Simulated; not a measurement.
# C_i (4-fold void) in SiC (P6_3mc), charge 0, part 2 of 2

How does the lattice of SiC (P6_3mc) respond to C_i (4-fold void) at charge 0, and which states lie at the filling edge? The model is a cell of 108 host atoms with 1 C put in.

Plane-wave PAW DFT, r2SCAN; relaxation and single points of a defect supercell.

So far: The starting structure; Geometry, r2SCAN.

## 2. Geometry, r2SCAN (continued)

Level of this step: plane-wave PAW DFT, r2SCAN; relaxation of all atoms of a defect supercell; PAW set soft_1.

The steps of the relaxation:

```
step  energy less that of the first step (eV)  largest force component (eV/Å)
   1                                   0.0000                          2.6810
   2                                  -3.2545                          2.3454
   3                                  -4.9673                          1.2839
   4                                  -5.3768                          1.6252
   5                                  -5.9585                          1.9588
   6                                  -6.4187                          1.0555
   7                                  -6.7552                          0.9139
   8                                  -6.9579                          0.9641
   9                                  -7.0574                          0.6470
  10                                  -7.1070                          0.9141
  11                                  -7.0283                          1.7440
  12                                  -7.1789                          0.2498
  13                                  -7.2103                          0.5572
  14                                  -7.2683                          1.5869
  15                                  -7.5200                          1.8272
  16                                  -7.8112                          0.5527
  17                                  -7.8282                          0.9614
  18                                  -7.8514                          0.3791
  19                                  -7.8536                          0.1845
  20                                  -7.8571                          0.0891
  21                                  -7.8567                          0.0920
  22                                  -7.8592                          0.0158
```

Relaxation steps 11, 21 were tried and not accepted.

The atoms that moved most (Å, from the sites as typed, ahead of the random displacement, the mean shift of all atoms taken out):

```
atom      dx      dy      dz  length
C109  -1.032  -0.620  -0.532   1.316
 C60  -0.034  -0.005  -0.505   0.507
Si52  -0.006  -0.005   0.451   0.451
 C58   0.050  -0.052   0.134   0.152
 C70  -0.016   0.072   0.127   0.147
Si66  -0.076   0.016  -0.103   0.129
C103   0.096   0.045  -0.067   0.125
Si54  -0.013  -0.076  -0.096   0.123
```

The largest force component ends at 0.0158 eV/Å, within the tolerance of 0.02 eV/Å. The energy fell by 7.86 eV, counted from the randomly displaced start.

Neighbours of C109 at the end:

```
 atom  distance (Å)
  C60         1.370
 Si52         1.717
Si102         1.899
  C58         2.518
  C70         2.541
 Si54         2.623
 Si66         2.652
  C96         2.733
 C108         2.750
```

Among the bonds that opened: C60–Si52 1.89 to 2.84 Å.

Among the atoms that came to bonding distance: C60–C109 1.37 Å (from 2.18).

## 3. Single point on the relaxed structure

Defect states can disperse in a cell of this size, so the energy is taken again at a 2×2×2 shifted mesh, on the relaxed structure. This run also reports how far each state near the gap is spread.

The sampling is now a 2×2×2 shifted mesh.

q0.point/input.yaml reads:

```yaml
crystal:
  checkpoint: "../q0.relax.run"
  host: checkpoint
basis:
  ecutwfc: 500
  xc_grid: 2
hamiltonian:
  xc: r2scan
  pseudopotentials: { kind: paw, paw: { folder: soft_1 } }
kpoints:
  mp_grid: { grid: [2, 2, 2], shift: [0.5, 0.5, 0.5] }
scf:
  occupations: { method: fermi_dirac, width: 0.01 }
  max_iter: 100
output:
  forces: true
  eigenvalues: true
  charged_corrections:
    epsilon: [7.09, 7.09, 7.35]
    static_epsilon: [10.43, 10.43, 10.95]
    defect_position: [0.666667, 0.666667, 0.124613]
  eigenstates: { localisation: true }
  populations: true
  band_densities: [{ bands: [v1, v1] }, { bands: [c1, c1] }]
  write_density: true
  write_potential: true
  volumetric_format: npy
checkpoint:
  read: "../q0.relax.run"
  write: "../q0.point.run"
  compress: false
  write_wavefunctions: false
  write_every: 100000
```

Launch:

```bash
$ dft run input.yaml --threads 4 --pin off --max-ram 15073MiB --backend cpu --events-out ev --progress --plain --runs-dir out
```

Numbers of over 12 decimals in the logs are rounded to 6 here.

Output:

```text
[...]
crystal.checkpoint: the structure is that of <dir>, a `relax` run, at its step 22: its result, under r2scan at a charge of 0 e; 109 atoms read, 0 with a starting moment; crystal.structure_sha256 for this input is
[...]
Crystal: 109 atoms, lattice volume = 1116.095 Å³
Basis set: ecut = 500 eV, 28399 PW (Γ), exchange–correlation on 144×144×240 points (8 copies of the dense FFT grid, shifted against one another)
Bands: 327, of which v1, the nominal top of the filled ones, is band 218 counted from 1 (217 counted from 0)
Symmetry: 1 space group operations
[...]
k-points: 4 of 8 (time reversal used)
[...]
Stability of the state it starts from, as read at its close in the unpolarized treatment: not read negative (Ritz values of 1 − χ₀K, real part plus size of imaginary part, from 0.95 to 1.6, by its mixing steps under no symmetry)
[...]
SCF iter   7: F=-48376.686407 eV  HF=-48376.686407 eV  |F-HF|=1.24e-10  |Δ(HF+E_count)|=   5.75e-8  Δρ=7.44e-7  dr2=6.03e-9  dr2_τ=5.33e-10  ethr=2.29e-11  ⟨swp⟩=14.2  Hψ=9482  notcnv=0
SCF 1 converged in 7 iterations: F = -48376.686407 eV  dr2 = 6.03e-9
[...]
SCF converged after 7 iterations
Free energy (F): -48376.686407 eV
[...]
Internal energy: -48376.686407 eV  (E = F + TS)
E sigma→0 (E₀):  -48376.686407 eV
Fermi energy:    11.089019 eV
[...]
--- Forces (eV/Å), atoms counted from 1 ---
  atom   1  Si     0.04486469    -0.04711025     0.06152895
  atom   2  Si    -0.04666128     0.01835928     0.03065068
  [... 49 atoms left out ...]
  atom  52  Si    -0.00459674     0.02610023     0.00955526
  [... 5 atoms left out ...]
  atom  58  C      0.02817602    -0.02781142     0.00064373
  [... 11 atoms left out ...]
  atom  70  C     -0.03987705    -0.09353273     0.00142287
  [... 17 atoms left out ...]
  atom  88  Si     0.00120118     0.04948975     0.03181030
  [... 7 atoms left out ...]
  atom  96  C      0.06405610    -0.06415230    -0.03963699
  [... 3 atoms left out ...]
  atom 100  Si    -0.01828883     0.00955710    -0.06633922
  [... 1 atom left out ...]
  atom 102  Si    -0.08489408     0.05721970     0.04453157
  [... 3 atoms left out ...]
  atom 106  C      0.02089485    -0.02962555    -0.05075278
  [... 1 atom left out ...]
  atom 108  C      0.11767614    -0.04292239     0.06190354
  atom 109  C     -0.09045037     0.21897494    -0.06101572
  max |Σ_I F_I| component: 2.64e-2 eV/Å
--- Band table (eV) ---
[...]
[... further k-points left out ...]
--- Löwdin populations: 109 sites ---
  site symbol       q [e]
     0     Si      2.9282
     1     Si      2.9324
  [... 49 atoms left out ...]
    51     Si      2.9571
  [... 5 atoms left out ...]
    57      C      4.9496
  [... 11 atoms left out ...]
    69      C      4.9479
  [... 17 atoms left out ...]
    87     Si      2.9341
  [... 7 atoms left out ...]
    95      C      4.9751
  [... 3 atoms left out ...]
    99     Si      2.9350
  [... 1 atom left out ...]
   101     Si      2.8542
  [... 3 atoms left out ...]
   105      C      4.9649
  [... 1 atom left out ...]
   107      C      4.9728
   108      C      4.3567
  spilling = 0.010402 (of n_electrons = 436.000000)
--- Band densities, each state counted as filled ---
  window                                       electrons  max residual (eV)  cut levels
  bands: [v1, v1]                               2.000000             1.6e-9           0
  bands: [c1, c1]                               2.000000             8.5e-5           0
```

It took 3.4 min on 4 threads of Arm Neoverse V2, shared host; peak memory 8.1 GiB; 13 min of CPU time.

Reading the cycles: dr2 is the Hartree energy of the density residual (eV), the measure of convergence; HF is the Harris–Foulkes estimate of the energy, which meets the free energy F at convergence.

Under r2SCAN at a 2×2×2 shifted mesh the largest force component on this structure is 0.29 eV/Å, so it isn't at rest in these settings.

States next to the filling edge at the first k-point, on the run's own zero (eigenstates.tsv). The participation number counts the atoms that a state is spread over, of 109; bands count from 0.

```
spin  band  energy (eV)  occupation  participation  largest share on  share
both   212        8.883        2.00           63.9               C67   0.04
both   213        8.957        2.00           83.2               C57   0.02
both   214        8.999        2.00           79.5               C81   0.02
both   215        9.067        2.00           79.3               C58   0.03
both   216        9.213        2.00           81.3               C45   0.02
both   217       10.592        2.00            8.8              C109   0.24
both   218       11.636        0.00            5.2              C109   0.42
both   219       12.291        0.00           73.9              Si52   0.04
both   220       12.432        0.00           70.4               Si3   0.03
both   221       12.554        0.00           77.0              Si27   0.03
both   222       12.850        0.00           66.8              Si28   0.03
```

Under r2SCAN at the first k-point of a 2×2×2 shifted mesh, the highest filled state is spread over 9 of 109 atoms, and the lowest empty one, 1.04 eV above it, is spread over 5 of 109 atoms.

Valence electrons by atom (Löwdin), nearest atoms first, with the excess over far atoms of the same element, which can also hold differences between inequivalent host sites (the log counts sites from 0):

```
 atom  distance from the centre (Å)  electrons  excess
 C109                          1.31      4.357  -0.622
 Si88                          1.87      2.934  -0.005
Si100                          1.87      2.935  -0.004
Si102                          1.93      2.854  -0.085
 Si52                          2.09      2.957   0.018
 C106                          2.17      4.965  -0.014
 C108                          2.22      4.973  -0.006
  C96                          2.22      4.975  -0.004
```

Smooth density of the highest filled band in the ac plane at fractional y = 0.667, through the centre, with atoms of Si and C within 0.45 Å of it.

Ten steps, logarithmic in the rise over the least value, from '0' (0.00 Å⁻³) to '9' (0.19 Å⁻³), each cell a mean:
```
01111110100367875343100110
12110000000244435776310000
22100000000000158985200001
10000000000001234676542101
00000000000000002465542000
00000000000000001122110000
00000000000000000000000000
00000000000000000000000000
00000000000000000000000000
00000000000000000000000000
00000000000000000000000000
00000000000000000000000000
00000000000000000000000000
00000000000000000000000000
00000000000000000000000000
00000000000000000000000000
00000000000000000000000000
00000000000111000000000000
00000000000000000000000000
00000000001232012321000000
00000000012443256653101000
01100111001233799863012100
12101221011003799851343100
11111232122146654433332110
```
Columns run along a (9.2 Å), rows up along c (15.1 Å). Atoms in or near the plane, at fractional coordinates: Si at (0.00, 0.50), Si at (0.00, 0.00), C at (0.01, 0.87), C at (0.00, 0.38), Si at (0.33, 0.50), Si at (0.33, 0.99), C at (0.34, 0.87), C at (0.33, 0.38), Si at (0.67, 0.50), Si at (0.68, 0.00), C at (0.68, 0.87), C at (0.67, 0.38).

Smooth density of the lowest empty band in the ac plane at fractional y = 0.667, through the centre, with atoms of Si and C within 0.45 Å of it.

Ten steps, logarithmic in the rise over the least value, from '0' (0.00 Å⁻³) to '9' (0.41 Å⁻³), each cell a mean:
```
00000111135654200000000000
00000122311221100000000000
00000002443100000000000000
00000122321110000000000000
00001122210000000000000000
00000000000000000000000000
00000000000000000000000000
00000000000000000000000000
00000000000000000000000000
00000000000000000000000000
00000000000000000000000000
00000000000000000000000000
00000000000000000000000000
00000000000000000000000000
00000000000000000000000000
00000000000000000000000000
00000000000000000000000000
00000000000111100000000000
00000000001344310000000000
00000000000122100000000000
00000000012456641000000000
00000000013579973000000000
00000000011257863000000000
00000000135542210000000000
```
Columns run along a (9.2 Å), rows up along c (15.1 Å). Atoms in or near the plane, at fractional coordinates: Si at (0.00, 0.50), Si at (0.00, 0.00), C at (0.01, 0.87), C at (0.00, 0.38), Si at (0.33, 0.50), Si at (0.33, 0.99), C at (0.34, 0.87), C at (0.33, 0.38), Si at (0.67, 0.50), Si at (0.68, 0.00), C at (0.68, 0.87), C at (0.67, 0.38).

Valence density in the ac plane at fractional y = 0.667, through the centre, with atoms of Si and C within 0.45 Å of it. It is the smooth field of the valence electrons, not physical close to the nuclei.

Ten even steps from '_' (0.1 e/Å³) to '@' (1.6 e/Å³), each cell a mean:
```
........__............::....::::..........____......
**==::______..--++++::..______..--++==::..______::==
@@%%==..__..--##@@@@**::..__..--##@@@@**::....::++@@
%%##==::..::==##@@%%**--::..::==##%%@@**--....::++%%
................::::..............::::::............
______......____________......____________....______
____..::----..________..----::..________::----::____
____..--==--::________::--==--..______..::====::..__
______......____________......__________........____
________....____________......____________....______
......::::::::........::::::::..........::::::::....
__..::::::::::..____..::::::::::..__..::::::::::::..
........____............____..............____......
**==..______..--**++--..______::==**++::______..::++
@@%%==..__..--##@@@@**--......==%%@@@@++::....::++@@
%%##==::....--**%%##++--....::==##%%##++::....--++%%
....................................................
______......____________......____________....______
____..::----..________::--==--..________::----::____
____..--==--..________..::--::..______..::====::..__
______......____________..::::::..______........____
______......____________..::==++--..______....______
......::::::......____....::--==--::....::::::::....
__..::::::::::..__..::::::::::::..__..::::::::::::..
```
Columns run along a (9.2 Å), rows up along c (15.1 Å). Atoms in or near the plane, at fractional coordinates: Si at (0.00, 0.50), Si at (0.00, 0.00), C at (0.01, 0.87), C at (0.00, 0.38), Si at (0.33, 0.50), Si at (0.33, 0.99), C at (0.34, 0.87), C at (0.33, 0.38), Si at (0.67, 0.50), Si at (0.68, 0.00), C at (0.68, 0.87), C at (0.67, 0.38).

## 4. What came out

- charge: 0
- total moment: none, the run has no spin polarisation
- energy gained in the first finished relaxation of this state as set up: 7.86 eV, from the start as set up
- largest displacement from the places given at the start: 1.32 Å
- neighbours of C109: C 1.37, Si 1.72, Si 1.90, C 2.52, C 2.54, Si 2.62, Si 2.65 Å
- highest filled state at the first k-point: spread over 9 of 109 atoms
- lowest empty state at the first k-point: 1.04 eV above it, spread over 5 of 109 atoms

**Reading.** At charge 0 the cell relaxes by 7.86 eV from its start (a figure that depends in part on that start) in its first finished relaxation; after the last one (r2SCAN) atoms stand up to 1.32 Å from the places given at the start; at the first k-point the highest filled state is spread over 9 of 109 atoms and the lowest empty one lies 1.04 eV above it. place-levels (r2SCAN) holds charge 0 at 0 μB, and puts (+1/0) at 0.42 eV and (0/−1) at 2.26 eV above the valence top, with a gap of 2.37 eV. The energy fell by 7.859 eV from the randomly displaced start; against the sites as typed, C109 ends farthest off, by 1.32 Å, once the mean shift is taken out. C109 ends 1.31 Å from where it was put, so the defect's name tells the start alone. Keep in mind: r2SCAN makes the gap too small and tends to spread out bound carriers; force components of up to 0.29 eV/Å remain in a run at the final settings.

[Logs are printed without paths, hosts, clocks, repeated set-up lines and the standing remarks that a program may print on its own settings, such as how far it seeks lower states.]

[Hosts, paths, dates, database ids (printed as entryN), source tags and the programs' standing remarks are cut or masked in the printed files.]

[A defect's name tells the site on which it was built; relaxed atoms can leave that site.]

[For some hosts the program warned that the k-mesh of the response run may be too coarse for force constants and the static dielectric constant; such warnings are not shown here.]
